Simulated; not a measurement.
# GdBr: which magnetic order is lowest, part 2 of 2

A self-consistent run ends on one state, which hangs on the start. Several orders of GdBr are therefore started and their energies compared.

Plane-wave spin-polarised DFT; first run at PBEsol with U = 6 eV on Gd f; each input names its own settings.

So far, largest site moment (μB): step 2 (run 1 (ferro ++)) 7.34; step 3 (antiferromagnetic, start moments [7.0, -7.0, 0.0, 0.0] μB …) 7.28.

**4. Order 3, typed as antiferro q=(0,1/2,0) +−+−**

Level of this step: PBEsol with U = 6 eV on Gd f; plane-wave spin-polarised DFT, collinear, default PAW files, self-consistent single point.

Wavevectors q are in fractions of the reciprocal vectors of the first cell as typed.

This order needs a doubled cell of 8 atoms.

input.yaml

```yaml
crystal:
  lattice:
    - [3.8642057013, 0.0, 0.0]
    - [-3.8642057012, 6.6930006054, 0.0]
    - [0.0, 0.0, 10.07333812]
  atoms:
    - { symbol: Gd, position: [0.66666667, 0.166666665, 0.85941043], spin: 7.0 }
    - { symbol: Gd, position: [0.66666667, 0.666666665, 0.85941043], spin: -7.0 }
    - { symbol: Gd, position: [0.33333333, 0.333333335, 0.14058957], spin: 7.0 }
    - { symbol: Gd, position: [0.33333333, 0.833333335, 0.14058957], spin: -7.0 }
    - { symbol: Br, position: [0.66666667, 0.166666665, 0.33186512] }
    - { symbol: Br, position: [0.66666667, 0.666666665, 0.33186512] }
    - { symbol: Br, position: [0.33333333, 0.333333335, 0.66813488] }
    - { symbol: Br, position: [0.33333333, 0.833333335, 0.66813488] }
magnetization:
  spin_polarized: true
kpoints:
  mp_grid: { grid: [8, 4, 4] }
hamiltonian:
  xc: pbesol
  hubbard: { sites: [{ species: Gd, l: f, u_eff: 6.0 }] }
scf:
  occupations: { method: fermi_dirac, width: 0.05 }
  lower_state_search: "off"
checkpoint:
  write: ground.run
  compress: false
  write_wavefunctions: false
  write_every: 100000
```

Launch:

```console
$ dft run input.yaml --threads 2 --pin off --max-ram 5120MiB --backend cpu --events-out ev --progress --plain --runs-dir out
```

Numbers of over 12 decimals in the logs are rounded to 6 here.

Log:

```text
[...]
Crystal: 8 atoms, lattice volume = 260.528 Å³
Basis set: ecut = 420 eV, 5087 PW (Γ)
Bands: 77, of which v1, the nominal top of the filled ones, is band 50 counted from 1 (49 counted from 0)
Symmetry: 4 space group operations
[...]
k-points: 46 of 128
[...]
Starting moments: Σ|m| = 28 μB on 4 of 8 sites
[...]
Per-site moments (μB) at R_I (Å): [(7.254776, 1.215991), (-7.254776, 1.215991), (7.254776, 1.215991), (-7.254776, 1.215991), (0.00450728, 1.215991), (-0.00450728, 1.215991), (0.00450728, 1.215991), (-0.00450728, 1.215991)]
Free energy (F): -47866.615049 eV
[...]
Internal energy: -47866.561948 eV  (E = F + TS)
E sigma→0 (E₀):  -47866.588499 eV
Entropy (-TS):   -0.053102 eV (-6.638 meV/atom)
Fermi energy:    8.344280 eV
[...]
Occupation matrices written to <dir>
[key lines of the parts left out:]
SCF converged after 18 iterations
Magnetization: 0.0000 μB (50.0000 up, 50.0000 down)
```

The job ended after 72 s (2 threads of Arm Neoverse V2, shared host; peak memory 1.6 GiB; 2.3 min of CPU time).

Site moment by atom:

```
atom  site moment (μB)
 Gd1              7.25
 Gd2             -7.25
 Gd3              7.25
 Gd4             -7.25
 Br5              0.00
 Br6              0.00
 Br7              0.00
 Br8              0.00
```

The run ends antiferromagnetic, with moments up to 7.25 μB, 37.1 meV an atom above the first run in free energy.

**5. Order 4, typed as antiferro q=(0,1/2,0) +−−+**

The density is converged from the given moments; the state reached depends on that start.

The cell is doubled to 8 atoms to hold this order.

Changes to input.yaml since step 4:

```diff
@@ -8,4 +8,4 @@
     - { symbol: Gd, position: [0.66666667, 0.666666665, 0.85941043], spin: -7.0 }
-    - { symbol: Gd, position: [0.33333333, 0.333333335, 0.14058957], spin: 7.0 }
-    - { symbol: Gd, position: [0.33333333, 0.833333335, 0.14058957], spin: -7.0 }
+    - { symbol: Gd, position: [0.33333333, 0.333333335, 0.14058957], spin: -7.0 }
+    - { symbol: Gd, position: [0.33333333, 0.833333335, 0.14058957], spin: 7.0 }
     - { symbol: Br, position: [0.66666667, 0.166666665, 0.33186512] }
```

Log:

```text
[...]
Crystal: 8 atoms, lattice volume = 260.528 Å³
Basis set: ecut = 420 eV, 5087 PW (Γ)
Bands: 77, of which v1, the nominal top of the filled ones, is band 50 counted from 1 (49 counted from 0)
Symmetry: 4 space group operations
[...]
k-points: 46 of 128
[...]
Starting moments: Σ|m| = 28 μB on 4 of 8 sites
[...]
Per-site moments (μB) at R_I (Å): [(7.147941, 1.215991), (-7.147941, 1.215991), (-7.147941, 1.215991), (7.147941, 1.215991), (0.013825, 1.215991), (-0.013825, 1.215991), (-0.013825, 1.215991), (0.013825, 1.215991)]
Free energy (F): -47866.339513 eV
[...]
Internal energy: -47866.244340 eV  (E = F + TS)
E sigma→0 (E₀):  -47866.291927 eV
Entropy (-TS):   -0.095173 eV (-11.897 meV/atom)
Fermi energy:    8.190006 eV
[...]
Occupation matrices written to <dir>
[key lines of the parts left out:]
SCF converged after 21 iterations
Magnetization: 0.0000 μB (50.0000 up, 50.0000 down)
```

The job ended after 68 s (2 threads; peak memory 1.6 GiB).

The run ends antiferromagnetic, with moments up to 7.15 μB, 71.5 meV an atom above the first run in free energy.

**6. Energies of the orders**

Lowest of the starts tried; no proof of the ground state. Ranking, by row:

```
               typed order        final state  order kept  energy over the lowest (meV an atom)  energy (meV a magnetic atom)  largest moment (μB)  net moment (μB a cell)  atoms
                  ferro ++      ferromagnetic         yes                                     0                             0                7.343                   15.89      4
antiferro q=(0,1/2,0) +-+-  antiferromagnetic         yes                                 37.07                         74.14                7.255                       0      8
              antiferro +-  antiferromagnetic         yes                                  38.1                          76.2                7.276                       0      4
antiferro q=(0,1/2,0) +--+  antiferromagnetic         yes                                 71.51                           143                7.148                       0      8
```

**7. Against a Heisenberg model**

Couplings from a run on the lowest state (constrained moments), the nearest shells, then any above a tenth of the largest J:

```
 pair  distance (Å)  mean J (meV)  range within the shell (meV)
Gd–Gd          3.61          5.04                             0
Gd–Gd          3.86          7.24                             0
Gd–Gd          5.29         -3.24                             0
Gd–Gd          6.55        -0.238                             0
Gd–Gd          6.69        -0.316                             0
Gd–Gd          7.58        8.0e-5                             0
Gd–Gd          7.73         -1.08                             0
Gd–Gd          8.51       -2.2e-4                             0
```

With E = −Σ J e·e over ordered pairs, summed pair by pair out to 11.51 Å, the orders cost (meV a magnetic atom):

```
               typed order  self-consistent  from the couplings
                  ferro ++              0.0                 0.0
antiferro q=(0,1/2,0) +-+-             74.1                47.0
              antiferro +-             76.2                14.2
antiferro q=(0,1/2,0) +--+            143.0                76.9
```

**8. Outcome**

| Property | Result |
| --- | --- |
| lowest state found | ferromagnetic (typed ferro ++) |
| largest site moment in that state | 7.34 μB |
| net moment a cell in that state | 15.9 μB |
| next state | antiferromagnetic, 74.1 meV a magnetic atom higher |

**Reading.** Of the runs that finished, the ferromagnetic state from the start «ferro ++» lies lowest, with moments up to 7.34 μB, 74 meV a magnetic atom below the next, an antiferromagnetic state. The moments on Gd change by no more than 3 % between the orders, so they keep their size. The couplings rank the orders otherwise than the self-consistent runs; why was not tested.

What this leaves open: Only free energies at a smearing of 0.05 eV are compared; with states at the Fermi level the differences shift at zero width. Only 4 distinct collinear end states were compared; further patterns, canted and longer-period orders are not in the ranking. The cell is a computed entry of a database, at its computed volume; whether it is the phase that this substance takes at low temperature was not checked, so the results belong to this structure alone. The program's own search for lower states was off in the run that this rests on. The 4f shell is half filled, so it carries no orbital moment to first order.

[Logs and program files are shortened in this print: banners, set-up blocks, solver, clock and traceback lines can be left out without a mark of their own.]

[Logs are printed without paths, hosts, clocks, repeated set-up lines and the standing remarks that a program may print on its own settings, such as how far it seeks lower states.]

[Hosts, paths, dates, database ids (printed as entryN), source tags and the programs' standing remarks are cut or masked in the printed files.]

[Where a cell is said to come from a database of computed structures, the database is the Materials Project.]
